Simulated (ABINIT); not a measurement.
# A GW chain in ABINIT: Diamond (Fd-3m, 2 atoms a cell), part 2 of 3

Aim: the G0W0 gap of Diamond (Fd-3m, 2 atoms a cell) on PBE, step by step.

ABINIT 10.8.3; PBE and many-body steps on it, plane waves. Known limits of the many-body steps: not at the basis limit.

So far. Step 2 (Ground state): The gap is indirect, with the least direct gap 1.40 eV higher.

### 3. Bands along the symmetry lines

Level of this step: DFT, PBE, plane waves, norm-conserving pseudopotentials (ABINIT).

The cheap functional maps the bands first; the places of the edges decide which points the dearer methods must see.

run.abi reads:

```
acell 3*1.0 Angstrom
rprim 
  -0.000000000000 1.783370000000 1.783370000000
  1.783370000000 0.000000000000 1.783370000000
  1.783370000000 1.783370000000 0.000000000000
ntypat 1
znucl 6
natom 2
typat 1 1
xred 
  -0.000000000000 0.000000000000 -0.000000000000
  0.250000000000 0.250000000000 0.250000000000
pp_dirpath "pseudos"
pseudos "C.upf"
ecut 37
iscf -2
irdden 1
kptopt 0
nkpt 50
kpt 
  0.00000000 0.00000000 0.00000000
  0.06250000 0.00000000 0.06250000
  0.12500000 0.00000000 0.12500000
  0.18750000 0.00000000 0.18750000
  0.25000000 0.00000000 0.25000000
  0.31250000 0.00000000 0.31250000
  0.37500000 0.00000000 0.37500000
  0.43750000 0.00000000 0.43750000
  0.50000000 0.00000000 0.50000000
  0.51562500 0.03125000 0.51562500
  0.53125000 0.06250000 0.53125000
  0.54687500 0.09375000 0.54687500
  0.56250000 0.12500000 0.56250000
  0.57812500 0.15625000 0.57812500
  0.59375000 0.18750000 0.59375000
  0.60937500 0.21875000 0.60937500
  0.62500000 0.25000000 0.62500000
  0.37500000 0.37500000 0.75000000
  0.32812500 0.32812500 0.65625000
  0.28125000 0.28125000 0.56250000
  0.23437500 0.23437500 0.46875000
  0.18750000 0.18750000 0.37500000
  0.14062500 0.14062500 0.28125000
  0.09375000 0.09375000 0.18750000
  0.04687500 0.04687500 0.09375000
  0.00000000 0.00000000 0.00000000
  0.06250000 0.06250000 0.06250000
  0.12500000 0.12500000 0.12500000
  0.18750000 0.18750000 0.18750000
  0.25000000 0.25000000 0.25000000
  0.31250000 0.31250000 0.31250000
  0.37500000 0.37500000 0.37500000
  0.43750000 0.43750000 0.43750000
  0.50000000 0.50000000 0.50000000
  0.50000000 0.46875000 0.53125000
  0.50000000 0.43750000 0.56250000
  0.50000000 0.40625000 0.59375000
  0.50000000 0.37500000 0.62500000
  0.50000000 0.34375000 0.65625000
  0.50000000 0.31250000 0.68750000
  0.50000000 0.28125000 0.71875000
  0.50000000 0.25000000 0.75000000
  0.50000000 0.21875000 0.71875000
  0.50000000 0.18750000 0.68750000
  0.50000000 0.15625000 0.65625000
  0.50000000 0.12500000 0.62500000
  0.50000000 0.09375000 0.59375000
  0.50000000 0.06250000 0.56250000
  0.50000000 0.03125000 0.53125000
  0.50000000 0.00000000 0.50000000
istwfk *1
nband 11
nbdbuf 2
tolwfr 1e-08
nstep 40
prtwf 0
prtvol 0
indata_prefix "in"
outdata_prefix "out"
tmpdata_prefix "tmp"
```

Run with:

```sh
$ OMP_NUM_THREADS=1 mpirun -n 8 abinit run.abi > log
```

Numbers of over 12 decimals in the logs are rounded to 6 here.

The program printed:

```text
.Version 10.8.3 of ABINIT. v10.8.2 released Aug 2026.

 Symmetries : space group Fd -3 m (#227); Bravais cF (face-center cubic)
[... echo of the input left out ...]
== DATASET  1 ==================================================================
-   mpi_nproc: 8, omp_nthreads: 1 (-1 if OMP is not activated)

--- !DatasetInfo
iteration_state: {dtset: 1, }
dimensions: {natom: 2, nkpt: 50, mband: 11, nsppol: 1, nspinor: 1, nspden: 1, mpw: 869, }
cutoff_energies: {ecut:  37.0, pawecutdg:  -1.0, }
electrons: {nelect:   8.00000000E+00, charge:   0.00000000E+00, occopt:   1.00000000E+00, tsmear:   1.00000000E-02, }

 Real(R)+Recip(G) space primitive vectors, cartesian coordinates (Bohr,Bohr^-1):
 R(1)=  0.0000000  3.3700809  3.3700809  G(1)= -0.1483644  0.1483644  0.1483644
 R(2)=  3.3700809  0.0000000  3.3700809  G(2)=  0.1483644 -0.1483644  0.1483644
 R(3)=  3.3700809  3.3700809  0.0000000  G(3)=  0.1483644  0.1483644 -0.1483644
 Unit cell volume ucvol=  7.6551017E+01 bohr^3
 Angles (23,13,12)=  6.00000000E+01  6.00000000E+01  6.00000000E+01 degrees

 getcut: wavevector=  0.0000  0.0000  0.0000  ngfft=  30  30  30
         ecut(hartree)=     37.000   => boxcut(ratio)=   2.30135

 getcut : COMMENT -
  Note that boxcut > 2.2 ; recall that boxcut=Gcut(box)/Gcut(sphere) = 2
  is sufficient for exact treatment of convolution.
  Such a large boxcut is a waste : you could raise ecut
  e.g. ecut=   48.989798 Hartrees makes boxcut=2

--- Pseudopotential description ------------------------------------------------
- C Generated using ONCVPSP code by D. R. Hamann
-  6.00000   4.00000  171031                  znucl, zion, pspdat
12 -101130 1 -1 1248                          pspcod,pspxc,lmax,lloc,mmax
     nproj     2     2
  pspatm : epsatm=    4.31346680
         --- l  ekb(1:nproj) -->
             0    6.481548    0.385504
             1   -4.199961   -0.877517
 pspatm: atomic psp has been read  and splines computed

--------------------------------------------------------------------------------

================================================================================
 prteigrs : about to open file out_EIG
 Non-SCF case, kpt    1 (  0.00000  0.00000  0.00000), residuals and eigenvalues=
  1.15E-09  2.46E-09  4.10E-09  2.15E-09  4.34E-09  5.45E-09  5.76E-09  7.98E-09
  1.34E-09  3.49E-05  6.89E-05
 -4.1145E-01  3.7825E-01  3.7825E-01  3.7825E-01  5.8499E-01  5.8499E-01
  5.8499E-01  8.6809E-01  1.0874E+00  1.3653E+00  1.3654E+00
 Non-SCF case, kpt    2 (  0.06250  0.00000  0.06250), residuals and eigenvalues=
  7.88E-10  1.10E-09  7.57E-09  2.53E-09  1.51E-09  8.03E-09  2.52E-09  3.02E-09
[...]
-4.0615E-01  3.5790E-01  3.5790E-01  3.6537E-01  5.8087E-01  6.0988E-01
  6.0988E-01  8.7151E-01  1.0967E+00  1.2471E+00  1.3838E+00
 Non-SCF case, kpt    3 (  0.12500  0.00000  0.12500), residuals and eigenvalues=
  7.80E-09  1.48E-09  6.89E-09  3.60E-09  1.79E-09  4.36E-09  6.20E-09  7.96E-09
[...]
-3.9029E-01  3.1478E-01  3.1478E-01  3.2957E-01  5.7006E-01  6.6644E-01
  6.6644E-01  8.6803E-01  1.1220E+00  1.1457E+00  1.3923E+00
[...]
Non-SCF case, kpt   49 (  0.50000  0.03125  0.53125), residuals and eigenvalues=
[...]
-9.0410E-02 -9.0410E-02  1.4321E-01  1.4321E-01  5.6108E-01  5.6108E-01
  9.9380E-01  9.9380E-01  1.2288E+00  1.2288E+00  1.5680E+00
 Non-SCF case, kpt   50 (  0.50000  0.00000  0.50000), residuals and eigenvalues=
[...]
-9.1260E-02 -9.1260E-02  1.4617E-01  1.4617E-01  5.5561E-01  5.5561E-01
  9.9637E-01  9.9637E-01  1.2321E+00  1.2321E+00  1.5741E+00

--- !ResultsGS
iteration_state: {dtset: 1, }
comment   : Summary of ground state results
lattice_vectors:
- [ -0.0000000,   3.3700809,   3.3700809, ]
- [  3.3700809,   0.0000000,   3.3700809, ]
- [  3.3700809,   3.3700809,   0.0000000, ]
lattice_lengths: [   4.76601,    4.76601,    4.76601, ]
lattice_angles: [ 60.000,  60.000,  60.000, ] # degrees, (23, 13, 12)
lattice_volume:   7.6551017E+01
convergence: {deltae:  0.000E+00, res2:  0.000E+00, residm:  9.813E-09, diffor:  0.000E+00, }
etotal    :  -1.20374080E+01
entropy   :   0.00000000E+00
fermie    :   3.78251972E-01
cartesian_stress_tensor: null
pressure_GPa: null
xred      :
- [  0.0000E+00,   0.0000E+00,   0.0000E+00,  C]
- [  2.5000E-01,   2.5000E-01,   2.5000E-01,  C]
cartesian_forces: null
force_length_stats: {min: null, max: null, mean: null, }

 Integrated electronic density in atomic spheres:
 ------------------------------------------------
 Atom  Sphere_radius  Integrated_density
[...]
================================================================================

 ----iterations are completed or convergence reached----

 Mean square residual over all n,k,spin=   37.436E-10; max=  98.133E-10
 reduced coordinates (array xred) for    2 atoms
[...]
cartesian coordinates (angstrom) at end:
    1      0.000000     0.000000     0.000000
    2      0.891685     0.891685     0.891685
 length scales=  1.889726125908  1.889726125908  1.889726125908 bohr
              =  1.000000000000  1.000000000000  1.000000000000 angstroms
 prteigrs : about to open file out_EIG
 Eigenvalues (hartree) for nkpt=  50  k points:
 kpt#   1, nband= 11, wtk=  1.00000, kpt=  0.0000  0.0000  0.0000 (reduced coord)
[...]
kpt#   2, nband= 11, wtk=  1.00000, kpt=  0.0625  0.0000  0.0625 (reduced coord)
[...]
kpt#   3, nband= 11, wtk=  1.00000, kpt=  0.1250  0.0000  0.1250 (reduced coord)
[...]
kpt#  49, nband= 11, wtk=  1.00000, kpt=  0.5000  0.0313  0.5313 (reduced coord)
  -0.09041   -0.09041    0.14321    0.14321    0.56108    0.56108    0.99380    0.99380
   1.22880    1.22880    1.56797
 kpt#  50, nband= 11, wtk=  1.00000, kpt=  0.5000  0.0000  0.5000 (reduced coord)
  -0.09126   -0.09126    0.14617    0.14617    0.55561    0.55561    0.99637    0.99637
   1.23206    1.23206    1.57409

== END DATASET(S) ==============================================================
================================================================================

 -outvars: echo values of variables after computation  --------
            nband          11
             nkpt          50
          spgroup         227
 [... the other variables as echoed above ...]

 Calculation completed.
```

Run time: 2.6 s. Hardware: 8 MPI ranks of AMD EPYC 7R43, shared host; peak memory 0.07 GiB; 18 s of CPU time.

Numbers from this step:

| Property | Result |
| --- | --- |
| gap | 4.190 eV |
| k of the valence top | 0, 0, 0 |
| k of the conduction bottom | 0.375, 0, 0.375 |
| least direct gap | 5.626 eV |

The gap is 4.190 eV, −0.039 eV from the run before at this level.

The electronic bands at the labelled points (eV, zero at the top of the highest filled band; v1 is the highest filled band, c1 the lowest empty one):

```
    point      v4      v3     v2     v1     c1     c2     c3     c4
        Γ  -21.49    0.00   0.00   0.00   5.63   5.63   5.63  13.33
  halfway  -19.21   -4.52  -4.13  -4.13   4.49  10.31  11.62  11.62
        X  -12.78  -12.78  -6.32  -6.32   4.83   4.83  16.82  16.82
  halfway  -12.69  -12.52  -7.58  -6.07   5.06   6.73  16.13  16.47
        U  -12.99  -11.74  -9.33  -5.38   5.74  10.80  14.40  15.64
jump to K  -12.99  -11.74  -9.33  -5.38   5.74  10.80  14.40  15.64
  halfway  -18.93   -6.52  -5.57  -1.75   8.19   8.69  10.10  13.68
        Γ  -21.49    0.00   0.00   0.00   5.63   5.63   5.63  13.33
  halfway  -19.77   -6.60  -1.75  -1.75   7.83   7.83   8.19  14.64
        L  -15.71  -13.39  -2.81  -2.81   8.52   8.52   8.90  15.71
  halfway  -14.70  -12.38  -6.32  -4.70   8.36   9.50  13.08  14.89
        W  -11.99  -11.99  -8.33  -8.33  10.68  10.68  12.35  12.35
  halfway  -12.44  -12.44  -7.33  -7.33   6.94   6.94  15.58  15.58
        X  -12.78  -12.78  -6.32  -6.32   4.83   4.83  16.82  16.82
```

The electronic bands as a text plot (rows in eV, shown from -8.0 to 10.2 only):

```
    9.8 |    +           +    +++                     ++ + +
    9.1 |                       +              +++++++ ++   +
    8.3 |       ++            +++++         +++++++++++
    7.5 |  ++           +   ++     ++      ++
    6.8 |         +    +   +     ++      ++                  +
    6.0 | +               +        +++  +                     +
    5.3 |++++      ++ ++++            ++                       ++
    4.5 |    ++++++++++
    3.7 |
    3.0 |
    2.2 |
    1.5 |
    0.7 |
    0.0 |**                        ******
   -0.8 | *                      **  *  ***
   -1.6 |  **                   *          **
   -2.3 |                     **   **    **  ***
   -3.1 |    *                                  *****
   -3.8 |     **            **   **                 **
   -4.6 |     **           *     **        *          *
   -5.3 |       **       **     *                    * *
   -6.1 |         *******                             *         *
   -6.9 |       **    *       ***           *           *     **
   -7.6 |              *                               * *   *
         Γ           X  U|K            Γ         L        W     X
```

### 4. Empty states on the mesh, 8×8×8 mesh, 96 bands

The sums over transitions need many empty states on a uniform mesh; this step solves for them.

run.abi reads:

```
acell 3*1.0 Angstrom
rprim 
  -0.000000000000 1.783370000000 1.783370000000
  1.783370000000 0.000000000000 1.783370000000
  1.783370000000 1.783370000000 0.000000000000
ntypat 1
znucl 6
natom 2
typat 1 1
xred 
  -0.000000000000 0.000000000000 -0.000000000000
  0.250000000000 0.250000000000 0.250000000000
pp_dirpath "pseudos"
pseudos "C.upf"
ecut 37
ngkpt 8 8 8
nshiftk 1
shiftk 0 0 0
kptopt 1
chksymbreak 0
irdden 1
istwfk *1
nband 96
prtvol 0
optdriver 6
gwr_task "HDIAGO"
paral_kgb 0
occopt 1
indata_prefix "in"
outdata_prefix "out"
tmpdata_prefix "tmp"
```

The program printed:

```text
[banner, memory and clock lines left out]
.Version 10.8.3 of ABINIT. v10.8.2 released Aug 2026.

 Symmetries : space group Fd -3 m (#227); Bravais cF (face-center cubic)
[... echo of the input left out ...]
== DATASET  1 ==================================================================
-   mpi_nproc: 8, omp_nthreads: 1 (-1 if OMP is not activated)

--- !DatasetInfo
iteration_state: {dtset: 1, }
dimensions: {natom: 2, nkpt: 29, mband: 96, nsppol: 1, nspinor: 1, nspden: 1, mpw: 869, }
cutoff_energies: {ecut:  37.0, pawecutdg:  -1.0, }
electrons: {nelect:   8.00000000E+00, charge:   0.00000000E+00, occopt:   1.00000000E+00, tsmear:   1.00000000E-02, }

.Using double precision arithmetic; gwpc =  8

- Reading GS density from: in_DEN

--- Pseudopotential description ------------------------------------------------
- C Generated using ONCVPSP code by D. R. Hamann
-  6.00000   4.00000  171031                  znucl, zion, pspdat
12 -101130 1 -1 1248                          pspcod,pspxc,lmax,lloc,mmax
     nproj     2     2
  pspatm : epsatm=    4.31346680
         --- l  ekb(1:nproj) -->
             0    6.481548    0.385504
             1   -4.199961   -0.877517
 pspatm: atomic psp has been read  and splines computed

   6.90154688E+01                                ecore*ucvol(ha*bohr**3)

 Total charge density [el/Bohr^3]
)     Maximum=    2.9642E-01  at reduced coord.    0.2000    0.2000    0.4333
)     Minimum=    1.3223E-02  at reduced coord.    0.5000    0.5000    0.5000
   Integrated=    8.0000E+00

 === KS gaps after direct diagonalization ===
 Indirect band gap semiconductor
 Fundamental gap:     4.190 (eV)
   VBM:    10.293 (eV) at k: [ 0.0000E+00,  0.0000E+00,  0.0000E+00]
   CBM:    14.483 (eV) at k: [ 3.7500E-01,  3.7500E-01,  0.0000E+00]
 Direct gap:         5.626 (eV) at k: [ 0.0000E+00,  0.0000E+00,  0.0000E+00]

== END DATASET(S) ==============================================================

 -outvars: echo values of variables after computation  --------
           etotal      0.0000000000E+00
            nband          96
             nkpt          29
          spgroup         227
 [... the other variables as echoed above ...]

 Calculation completed.
```

It took 4.5 s on 8 MPI ranks; peak memory 0.6 GiB.

Numbers from this step:

- gap: 4.190 eV
- k of the valence top: 0, 0, 0
- k of the conduction bottom: 0.375, 0.375, 0
- least direct gap: 5.626 eV
- k points computed: 29
- lowest point of the top converged band, above the valence top: 193.1850 eV

On this mesh the gap is 4.190 eV.

### 5. Screening, 8×8×8 mesh, 88 bands, screening to 261.2 eV

The RPA dielectric matrix is built and inverted for each q.

This step: RPA screening on PBE, plane waves, norm-conserving pseudopotentials.

run.abi, as its differences from that of step 4:

```diff
@@ -20,10 +20,11 @@
 chksymbreak 0
-irdden 1
 istwfk *1
-nband 96
-prtvol 0
-optdriver 6
-gwr_task "HDIAGO"
-paral_kgb 0
 occopt 1
+irdwfk 1
+optdriver 3
+nband 88
+ecuteps 9.6
+inclvkb 2
+awtr 1
+symchi 1
 indata_prefix "in"
```

The program printed:

```text
.Version 10.8.3 of ABINIT. v10.8.2 released Aug 2026.

 Symmetries : space group Fd -3 m (#227); Bravais cF (face-center cubic)
[... echo of the input left out ...]
== DATASET  1 ==================================================================
-   mpi_nproc: 8, omp_nthreads: 1 (-1 if OMP is not activated)

--- !DatasetInfo
iteration_state: {dtset: 1, }
dimensions: {natom: 2, nkpt: 29, mband: 88, nsppol: 1, nspinor: 1, nspden: 1, mpw: 869, }
cutoff_energies: {ecut:  37.0, pawecutdg:  -1.0, }
electrons: {nelect:   8.00000000E+00, charge:   0.00000000E+00, occopt:   1.00000000E+00, tsmear:   1.00000000E-02, }

 SCREENING: Calculation of the susceptibility and dielectric matrices

 Based on a program developped by R.W. Godby, V. Olevano, G. Onida, and L. Reining.
 Incorporated in ABINIT by V. Olevano, G.-M. Rignanese, and M. Torrent.
.Using double precision arithmetic ; gwpc =  8

[... cell and pseudopotentials left out ...]
--------------------------------------------------------------------------------

 ==== K-mesh for the wavefunctions ====
 Number of points in the irreducible wedge :    29
[... list of points left out ...]
 Together with 48 symmetry operations and time-reversal symmetry
 yields   512 points in the full Brillouin Zone.

 ==== Q-mesh for the screening function ====
 Number of points in the irreducible wedge :    29
[... list of points left out ...]
 Together with 48 symmetry operations and time-reversal symmetry
 yields   512 points in the full Brillouin Zone.

 setmesh: FFT mesh size selected  =    20x   20x   20
          total number of points  =         8000

 vcoul_init : cutoff-mode = AUXILIARY_FUNCTION
 q-points for optical limit:   1
     1)      0.000010    0.000020    0.000030

- screening: taking advantage of time-reversal symmetry
- Maximum band index for partially occupied states nbvw = 4
- Remaining bands to be divided among processors   nbcw = 84
- Number of bands treated by each node ~10

 Number of electrons calculated from density =    8.0000; Expected =    8.0000
 average of density, n =  0.104505
 r_s =    1.3170
 omega_plasma =   31.1835 [eV]

 calculating chi0 at frequencies [eV] :
  1    0.000000E+00    0.000000E+00
  2    0.000000E+00    3.118352E+01

--------------------------------------------------------------------------------
  q-point number  1        q = ( 0.000000, 0.000000, 0.000000) [r.l.u.]
--------------------------------------------------------------------------------
[... chi0 elements left out ...]
 For q-point:  0.000010 0.000020 0.000030
  dielectric constant =   5.5153
  dielectric constant without local fields =   5.9489

  Average fulfillment of the sum rule on Im[epsilon] for q-point    1 :     93.21  [%]
[... wings left out ...]
  q-point number  2        q = ( 0.125000, 0.000000, 0.000000) [r.l.u.]
--------------------------------------------------------------------------------
[... chi0 elements left out ...]
  Average fulfillment of the sum rule on Im[epsilon] for q-point    2 :     99.35  [%]

 [... 27 further q-points ...]
```

Wall time 30 s (8 MPI ranks); peak memory 1.3 GiB; 3.9 min of CPU time.

Numbers from this step:

- ε∞ with local fields, on this mesh, along the program's q direction: 5.515
- the same without local fields: 5.949
- plasma frequency: 31.18 eV
- plane waves in the screening matrix: 113

Local fields lower ε∞ by 7 %.

(Part 2 of 3 ends here.)

[Paths, hosts, dates, memory and timing lines, banners, echoed tables and standing remarks are left out of the program output.]

[Logs are printed without paths, hosts, clocks, repeated set-up lines and the standing remarks that a program may print on its own settings, such as how far it seeks lower states.]

[Runs of the session that timed out or met a known fault of the program may be left out.]

[Hosts, paths, dates, database ids (printed as entryN), source tags and the programs' standing remarks are cut or masked in the printed files.]

[G0W0 gaps are taken among the corrected bands and points alone; a level outside them can change the order at an edge.]

[Where the unnamed code stands beside ABINIT at settings called matched, ABINIT's density can come from a denser mesh and the files from another edition; pairs whose starting gaps differed by over 0.03 eV were left out, so agreement reads better than it is.]
